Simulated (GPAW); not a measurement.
# Magnetic state of EuNi2As2 from several starts

Wanted: the moments of EuNi2As2 and the energy of each order that was tried.

Method: PBE with U = 6 eV on Eu f; plane waves with GPAW's PAW setups, scalar-relativistic, in GPAW 26.7.0.

**What experiment says.**

For EuNi2As2, tetragonal ThCr2Si2 type (Bi-flux-grown single crystal, 2 K), “Spiral magnetic ordering of the Eu moments in EuNi2As2” (2018, arxiv:1811.07343) gives, by single-crystal neutron diffraction: moment (ordered Eu moment, in the ab plane) 6.75 ± 0.06 μB [refined with spiral model; absorption correction was difficult for the irregularly shaped …].

Most raw output is cut from this account.

### 1. Set-up

The structure is tetragonal, space group I4/mmm (No. 139). The conventional cell has a = 4.087 Å, b = 4.087 Å, c = 10.127 Å, α = 90.00°, β = 90.00°, γ = 90.00°. Nearest to Eu lie 10 As at 3.20 to 3.69 Å and 8 Ni at 3.25 Å. Nearest to Ni lie 4 As at 2.35 Å and 4 Ni at 2.89 Å and 4 Eu at 3.25 Å. As has 4 Ni at 2.35 Å and 5 As at 2.74 to 3.71 Å and 5 Eu at 3.20 to 3.69 Å nearest. Farther neighbours are not listed.

The cell comes from a database of computed structures and need not be the stable phase.

### 2. Run 1 (ferro +++)

The parallel start comes first: it fits the smallest cell, keeps the most symmetry and shows whether parallel moments form. A Hubbard term is added for the open shell, at a value in common use.

The input, order1.py:

```python
import json
import numpy as np
from ase import Atoms
from ase.parallel import paropen, parprint
from gpaw import GPAW

atoms = Atoms(['Eu', 'Ni', 'Ni', 'As', 'As'],
    cell=[[-2.04371919, 2.04371919, 5.06338951],
         [2.04371919, -2.04371919, 5.06338951],
         [2.04371919, 2.04371919, -5.06338951]],
    scaled_positions=[[0.0, 0.0, 0.0],
         [0.75, 0.25, 0.5],
         [0.25, 0.75, 0.5],
         [0.63540339, 0.63540339, 0.0],
         [0.36459661, 0.36459661, 0.0]],
    pbc=True,
    magmoms=[7.0, 1.0, 1.0, 0.0, 0.0])
atoms.calc = GPAW(mode={'name': 'pw', 'ecut': 700},
    xc='PBE',
    kpts={'size': (10, 10, 10), 'gamma': True},
    occupations={'name': 'fermi-dirac', 'width': 0.05},
    convergence={'density': 1e-05, 'energy': 1e-05},
    maxiter=200,
    setups={'Eu': ':f,6.0'},
    symmetry={'tolerance': 1e-4},
    txt='order1.txt')
e = atoms.get_potential_energy(force_consistent=True)
res = {'free_energy': e, 'energy_sigma0': atoms.get_potential_energy(), 'fermi_energy': atoms.calc.get_fermi_level()}
res['moments'] = atoms.get_magnetic_moments().tolist()
res['total'] = atoms.get_magnetic_moment()
parprint('site moments (muB):', np.round(res['moments'], 3))
parprint(f"total moment: {res['total']:.3f} muB")
parprint(f'free energy: {e:.6f} eV')
atoms.calc.write('order1.gpw')
with paropen('results.json', 'w') as f:
    json.dump(res, f)
```

Run with:

```bash
$ OMP_NUM_THREADS=1 mpirun -n 4 gpaw python order1.py > order1.log
```

It took 12 min on 4 MPI ranks of AMD EPYC 7571, shared host; peak memory 1.9 GiB; 47 min of CPU time.

Spin moment in the augmentation sphere by atom:

| atom | spin moment in the augmentation sphere (μB) |
| --- | --- |
| Eu1 | 6.75 |
| Ni2 | 0.00 |
| Ni3 | 0.00 |
| As4 | -0.01 |
| As5 | -0.01 |

This step gave:

| Item | Value |
| --- | --- |
| magnetization | 7.028 μB |
| final state | ferromagnetic |

The moments seeded on 2 Ni atoms fell under 0.15 μB.

After 15 cycles the largest moment stands at 6.75 μB.

### 3. Run 2 (antiferro q=(1/2,1/2,1/2) +-+--+)

Reversing part of the moments tests the sign of the couplings between them.

This order needs a doubled cell of 10 atoms. Its mesh is chosen so that both cells sample the same points.

The input, order2.py:

```python
import json
import numpy as np
from ase import Atoms
from ase.parallel import paropen, parprint
from gpaw import GPAW

atoms = Atoms(['Eu', 'Eu', 'Ni', 'Ni', 'Ni', 'Ni', 'As', 'As', 'As', 'As'],
    cell=[[-4.08743838, 4.08743838, 10.12677902],
         [0.0, 0.0, 10.12677902],
         [0.0, 4.08743838, 0.0]],
    scaled_positions=[[0.0, 0.0, 0.0],
         [0.5, 0.0, 0.0],
         [0.0, 0.25, 0.5],
         [0.5, 0.25, 0.5],
         [0.5, 0.75, 0.5],
         [0.0, 0.75, 0.5],
         [0.0, 0.63540339, 0.0],
         [0.5, 0.63540339, 0.0],
         [0.0, 0.36459661, 0.0],
         [0.5, 0.36459661, 0.0]],
    pbc=True,
    magmoms=[7.0, -7.0, 1.0, -1.0, -1.0, 1.0, 0.0, 0.0, 0.0, 0.0])
atoms.calc = GPAW(mode={'name': 'pw', 'ecut': 700},
    xc='PBE',
    kpts={'size': (5, 10, 10), 'gamma': True},
    occupations={'name': 'fermi-dirac', 'width': 0.05},
    convergence={'density': 1e-05, 'energy': 1e-05},
    maxiter=200,
    setups={'Eu': ':f,6.0'},
    symmetry={'tolerance': 1e-4},
    txt='order2.txt')
e = atoms.get_potential_energy(force_consistent=True)
res = {'free_energy': e, 'energy_sigma0': atoms.get_potential_energy(), 'fermi_energy': atoms.calc.get_fermi_level()}
res['moments'] = atoms.get_magnetic_moments().tolist()
res['total'] = atoms.get_magnetic_moment()
parprint('site moments (muB):', np.round(res['moments'], 3))
parprint(f"total moment: {res['total']:.3f} muB")
parprint(f'free energy: {e:.6f} eV')
atoms.calc.write('order2.gpw')
with paropen('results.json', 'w') as f:
    json.dump(res, f)
```

Run with:

```bash
$ OMP_NUM_THREADS=1 mpirun -n 4 gpaw python order2.py > order2.log
```

Run time: 45 min. Hardware: 4 MPI ranks; peak memory 7 GiB.

The program warns that the cell vectors are strongly skewed. A reduced cell would be the safer input.

The run was cut off at its time limit.

The skewed cell forces a large grid; a reduced cell would run far faster.

### 4. Start 3: no spin polarisation

This run holds no moments, which gives a state to set the others against.

The input, nospin.py:

```python
import json
import numpy as np
from ase import Atoms
from ase.parallel import paropen, parprint
from gpaw import GPAW

atoms = Atoms(['Eu', 'Ni', 'Ni', 'As', 'As'],
    cell=[[-2.04371919, 2.04371919, 5.06338951],
         [2.04371919, -2.04371919, 5.06338951],
         [2.04371919, 2.04371919, -5.06338951]],
    scaled_positions=[[0.0, 0.0, 0.0],
         [0.75, 0.25, 0.5],
         [0.25, 0.75, 0.5],
         [0.63540339, 0.63540339, 0.0],
         [0.36459661, 0.36459661, 0.0]],
    pbc=True)
atoms.calc = GPAW(mode={'name': 'pw', 'ecut': 700},
    xc='PBE',
    kpts={'size': (10, 10, 10), 'gamma': True},
    occupations={'name': 'fermi-dirac', 'width': 0.05},
    convergence={'density': 1e-05, 'energy': 1e-05},
    maxiter=200,
    setups={'Eu': ':f,6.0'},
    symmetry={'tolerance': 1e-4},
    txt='nospin.txt')
e = atoms.get_potential_energy(force_consistent=True)
res = {'free_energy': e, 'energy_sigma0': atoms.get_potential_energy(), 'fermi_energy': atoms.calc.get_fermi_level()}
parprint(f'free energy: {e:.6f} eV')
atoms.calc.write('nospin.gpw')
with paropen('results.json', 'w') as f:
    json.dump(res, f)
```

Run with:

```bash
$ OMP_NUM_THREADS=1 mpirun -n 4 gpaw python nospin.py > nospin.log
```

Wall time 10 min (4 MPI ranks); peak memory 1.4 GiB.

This step gave:

```
final state : non-magnetic (no spin polarisation)
```

It lies 3284 meV a seeded atom over the first start.

### 5. Ranking

These are free energies at a smearing of 0.05 eV, so its entropy term is in the differences. They are divided by the number of seeded atoms, so that cells of unlike size compare. Wavevectors q in the names are fractions of the reciprocal vectors of the first run's cell.

Orders:

| start | final state | typed order kept | energy over the lowest (meV a seeded atom) | largest site moment (μB) | net moment (μB a primitive cell) | mesh matched | CPU time (s) |
| --- | --- | --- | --- | --- | --- | --- | --- |
| ferro +++ | ferromagnetic | no | 0 | 6.749 | 7.028 | yes | 2797 |
| no spin polarisation | non-magnetic | - | 3284 | 0 | 0 | yes | 2466 |

### 6. What came out

| Item | Value |
| --- | --- |
| lower run | with moments |
| largest site moment | 6.75 μB |
| next state | non-magnetic, 3284 meV a seeded atom higher |
| run without spin seeds, over the lowest | 3284 meV a seeded atom |

**Reading.** No opposed order could be compared. The parallel start holds moments up to 6.75 μB. The divisor counts seeded atoms that end without a moment (2 of 3 in the lowest run); counted by the atoms that keep one, the energies are 3 times larger. 1 start gave no converged result and is missing from the ranking; a lower order may hide there. Under a U a spinless open shell is left with part-filled orbitals, which the U penalises, so its energy is no clean measure of what the moments gain. No antiferromagnetic order was obtained, so the session says nothing on how the moments order. Computed site moments are spin alone, inside the augmentation sphere; measured ones also hold the orbital part and what lies outside the sphere, and fluctuations can lower them. The f shell is half filled, so the spin-only picture is fair.

Calculation against experiment:

| quantity | measured | PBE with U = 6 eV on Eu f |
| --- | --- | --- |
| moment (Eu) (μB) | 6.75 | 6.75 (-0.0 %) |

Measured values from arxiv:1811.07343 (2018).

How well it matches: The moment matches within 0.05 %. No cell relaxation is part of this session.

[Logs and program files are shortened in this print: banners, set-up blocks, solver, clock and traceback lines can be left out without a mark of their own.]

[Logs are printed without paths, hosts, clocks, repeated set-up lines and the standing remarks that a program may print on its own settings, such as how far it seeks lower states.]

[Hosts, paths, dates, database ids (printed as entryN), source tags and the programs' standing remarks are cut or masked in the printed files.]

[Where a cell is said to come from a database of computed structures, the database is the Materials Project.]
